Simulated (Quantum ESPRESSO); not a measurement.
# Dielectric function and optical constants of BaF2 (Frankdicksonite), part 3 of 3

Aim: the dielectric function of BaF2 (Frankdicksonite), and the optical constants that follow from it.

Quantum ESPRESSO 7.5; DFT, PBE, plane waves with norm-conserving potentials (PseudoDojo), scalar-relativistic, independent-particle optical response without local fields and without the non-local commutator.

So far. Step 2 (Ground state): There is a gap, 6.83 eV on this mesh (points off the mesh can give less), so no carriers' term is needed.

## Step 5: Dielectric function

With the density converged, the vertical transitions are summed over the zone.

This step: DFT, PBE, plane waves with norm-conserving potentials (PseudoDojo), scalar-relativistic, independent-particle optical response without local fields and without the non-local commutator (Quantum ESPRESSO 7.5).

epsilon.in

```
&inputpp
  prefix = 'x'
  outdir = './tmp'
  calculation = 'eps'
/
&energy_grid
  smeartype = 'gauss'
  intersmear = 0.2
  wmin = 0.0
  wmax = 22
  nw = 500
/
```

Run with:

```sh
mpirun -n 4 epsilon.x -nk 4 -in epsilon.in
```

The program printed:

```text
[banner, memory and clock lines left out]

     Broadcasting variables...

     IMPORTANT: XC functional enforced from input :
     Exchange-correlation= PBE
                           (   1   4   3   4   0   0   0)
     Any further DFT definition will be discarded

     G-vector sticks info

     Fermi energy [eV] is:  3.21390
     The system is a dielectric...
     metallic system: redefining wmin =     0.000000

     Performing eps calculation...

     xx,yy,zz plasmon frequences [eV] are:    16.306703472   16.306703479   16.306703465
```

Wall time 2.5 s (4 MPI ranks of Arm Neoverse V2, shared host); peak memory 0.06 GiB; 8.7 s of CPU time.

Numbers from this step:

* electronic dielectric constant ε∞, mean over x, y and z (by symmetry where fewer were run): 2.615
* main peak of Im epsilon, first axis: 9.822 eV

Some rows of epsi_x.dat:

```text
# energy grid [eV]     epsi_x  epsi_y  epsi_z
#
    0.176352705    0.000434108    0.000434108    0.000434108
    1.234468938    0.003132150    0.003132150    0.003132150
    2.292585170    0.006294012    0.006294013    0.006294012
    3.350701403    0.010549429    0.010549429    0.010549429
    4.408817635    0.017238906    0.017238907    0.017238906
    5.466933868    0.030381468    0.030381468    0.030381468
    6.525050100    0.077665718    0.077665719    0.077665718
    7.583166333    0.792738301    0.792738302    0.792738301
    8.641282565    1.566732428    1.566732429    1.566732428
    9.699398798    6.287845529    6.287845530    6.287845529
   10.757515030    3.592127534    3.592127535    3.592127534
   11.815631263    2.806841701    2.806841702    2.806841701
   12.873747495    0.709855456    0.709855457    0.709855455
   13.931863727    0.735969693    0.735969694    0.735969692
   14.989979960    0.922585964    0.922585966    0.922585963
   16.048096192    1.753712079    1.753712081    1.753712078
   17.106212425    2.606141024    2.606141025    2.606141022
   18.164328657    3.149463632    3.149463634    3.149463631
   19.222444890    1.394874946    1.394874948    1.394874944
   20.280561122    1.180166364    1.180166366    1.180166361
   21.338677355    0.627157209    0.627157212    0.627157205
```

The Im ε, any direction has structure finer than the step of the table below, so its rows give means over 0.5 eV, whole bins alone (the curve runs from 0 to 22 eV). Peaks (eV: height): 9.83: 6.55, 11.86: 2.90, 17.59: 4.70, 19.66: 3.57.

Values under the direct gap are tails of Lorentzian lines. Im ε, any direction against photon energy; means over each step:

photon energy (eV), Im ε, any direction and a bar:
```
      0.5       0.00 
      1.0       0.00 
      1.5       0.00 
      2.0       0.01 
      2.5       0.01 
      3.0       0.01 
      3.5       0.01 
      4.0       0.01 
      4.5       0.02 
      5.0       0.02 
      5.5       0.03 
      6.0       0.04 
      6.5       0.08 
      7.0       0.37 ##
      7.5       0.77 ####
      8.0       1.35 #######
      8.5       1.59 #########
      9.0       2.27 ############
      9.5       4.92 ###########################
     10.0       5.49 ##############################
     10.5       4.47 ########################
     11.0       2.92 ################
     11.5       2.11 ############
     12.0       2.40 #############
     12.5       1.34 #######
     13.0       0.59 ###
     13.5       0.40 ##
     14.0       0.83 #####
     14.5       0.99 #####
     15.0       0.95 #####
     15.5       1.47 ########
     16.0       1.74 ##########
     16.5       1.24 #######
     17.0       2.13 ############
     17.5       4.19 #######################
     18.0       3.33 ##################
     18.5       2.74 ###############
     19.0       1.52 ########
     19.5       2.73 ###############
     20.0       2.11 ############
     20.5       0.94 #####
     21.0       0.72 ####
     21.5       0.72 ####
```

Table of Re ε, any direction by photon energy:

```csv
photon energy (eV),"Re ε, any direction"
0,2.62
1,2.63
2,2.67
3,2.74
4,2.85
5,3.03
6,3.35
7,4.12
8,4.31
9,4.97
10,0.972
11,-0.0119
12,-0.154
13,0.334
14,1.73
15,1.84
16,1.80
17,3.17
18,0.0963
19,-0.325
20,-1.33
21,-0.417
22,-0.118
```

Table of refractive index n and extinction k by photon energy:

```csv
photon energy (eV),n,k
0,1.62,0
1,1.62,7.7e-4
2,1.63,0.00164
3,1.65,0.00271
4,1.69,0.00421
5,1.74,0.00667
6,1.83,0.0121
7,2.03,0.0647
8,2.09,0.274
9,2.28,0.479
10,1.81,1.52
11,1.18,1.19
12,1.07,1.14
13,0.714,0.419
14,1.35,0.309
15,1.40,0.332
16,1.46,0.583
17,1.87,0.582
18,1.27,1.23
19,0.751,0.943
20,0.753,1.38
21,0.471,0.799
22,0.672,0.755
```

The loss function −Im 1/ε at q → 0, any direction has structure finer than the step of the table below, so its rows give means over 0.5 eV, whole bins alone (the curve runs from 0 to 22 eV). Peaks (eV: height): 11.42: 0.552, 12.92: 1.34, 19.09: 0.803, 21.34: 1.53.

Values under the direct gap are tails of Lorentzian lines. The loss function −Im 1/ε at q → 0, any direction by energy loss; means over each step:

```csv
energy loss (eV),"loss function −Im 1/ε at q → 0, any direction"
0.5,1.8e-4
1.0,3.6e-4
1.5,5.5e-4
2.0,7.5e-4
2.5,9.7e-4
3.0,0.00120
3.5,0.00146
4.0,0.00175
4.5,0.00210
5.0,0.00253
5.5,0.00310
6.0,0.00396
6.5,0.00594
7.0,0.0209
7.5,0.0393
8.0,0.0641
8.5,0.0713
9.0,0.0735
9.5,0.0896
10.0,0.171
10.5,0.223
11.0,0.345
11.5,0.447
12.0,0.417
12.5,0.764
13.0,1.11
13.5,0.282
14.0,0.231
14.5,0.300
15.0,0.220
15.5,0.212
16.0,0.292
16.5,0.248
17.0,0.151
17.5,0.189
18.0,0.302
18.5,0.351
19.0,0.628
19.5,0.343
20.0,0.335
20.5,0.574
21.0,1.06
21.5,1.37
```

Reflectivity at normal incidence, any direction against photon energy; read off at these points:

```csv
photon energy (eV),"reflectivity at normal incidence, any direction (%)"
0.00,5.56
0.50,5.57
1.00,5.61
1.50,5.68
2.00,5.78
2.50,5.91
3.00,6.08
3.50,6.29
4.00,6.56
4.50,6.89
5.00,7.32
5.50,7.87
6.00,8.61
6.50,9.73
7.00,11.6
7.50,12.8
8.00,13.2
8.50,13.4
9.00,17.0
9.50,24.9
9.92,29.8
10.00,29.0
10.50,28.9
11.00,23.4
11.50,13.6
12.00,23.3
12.50,19.8
13.00,8.26
13.50,0.960
14.00,3.87
14.50,4.23
15.00,4.57
15.50,7.46
16.00,8.66
16.50,5.88
17.00,12.8
17.50,22.8
17.72,27.0
18.00,23.8
18.50,31.1
18.61,34.1
19.00,24.0
19.50,17.9
20.00,39.5
20.24,46.9
20.50,43.3
21.00,32.8
21.50,19.4
22.00,20.1
```

At chosen wavelengths:

```csv
wavelength (nm),n,k,R (%),1/α
800,1.63,0.001,5.7,52 µm
633,1.63,0.002,5.8,32 µm
532,1.64,0.002,5.9,22 µm
450,1.65,0.002,6.0,15 µm
405,1.66,0.003,6.1,12 µm
308,1.69,0.004,6.6,5.8 µm
193,1.89,0.018,9.5,861 nm
```

Below the direct gap, k and the depth come from the tails of the Lorentzian lines, not from transitions.

## Step 6: What came out

```
electronic dielectric constant ε∞, mean over x, y and z (by symmetry where fewer were run) (independent particles) : 2.62
main peak of Im epsilon, first axis                                                                                : 9.82 eV
```

What this shows: At this level (PBE, independent particles) BaF2 has ε∞ = 2.62 and n = 1.62 at 1550 nm, and Im ε peaks at 9.8 eV. Distinct maxima of Im ε, read by a parabola through the highest points, lie at 9.82 eV (6.6), 10.35 eV (5.1), 17.60 eV (4.7) and 19.65 eV (3.6). Excitons and phonon-assisted transitions are missing, and so are local fields; PBE gaps are as a rule too small, which pulls the onset down and ε∞ up. Spin-orbit coupling is left out although heavy atoms are present. epsilon.x leaves out the commutator of the non-local potential, so its intensities are off, as a rule too high. The sum runs over mesh points, so small or evenly spaced maxima can still be ripples of the mesh.

[Machine, clock, banner and «Message from routine» lines are left out of the logs.]

[Logs are printed without paths, hosts, clocks, repeated set-up lines and the standing remarks that a program may print on its own settings, such as how far it seeks lower states.]

[Hosts, paths, dates, database ids (printed as entryN), source tags and the programs' standing remarks are cut or masked in the printed files.]
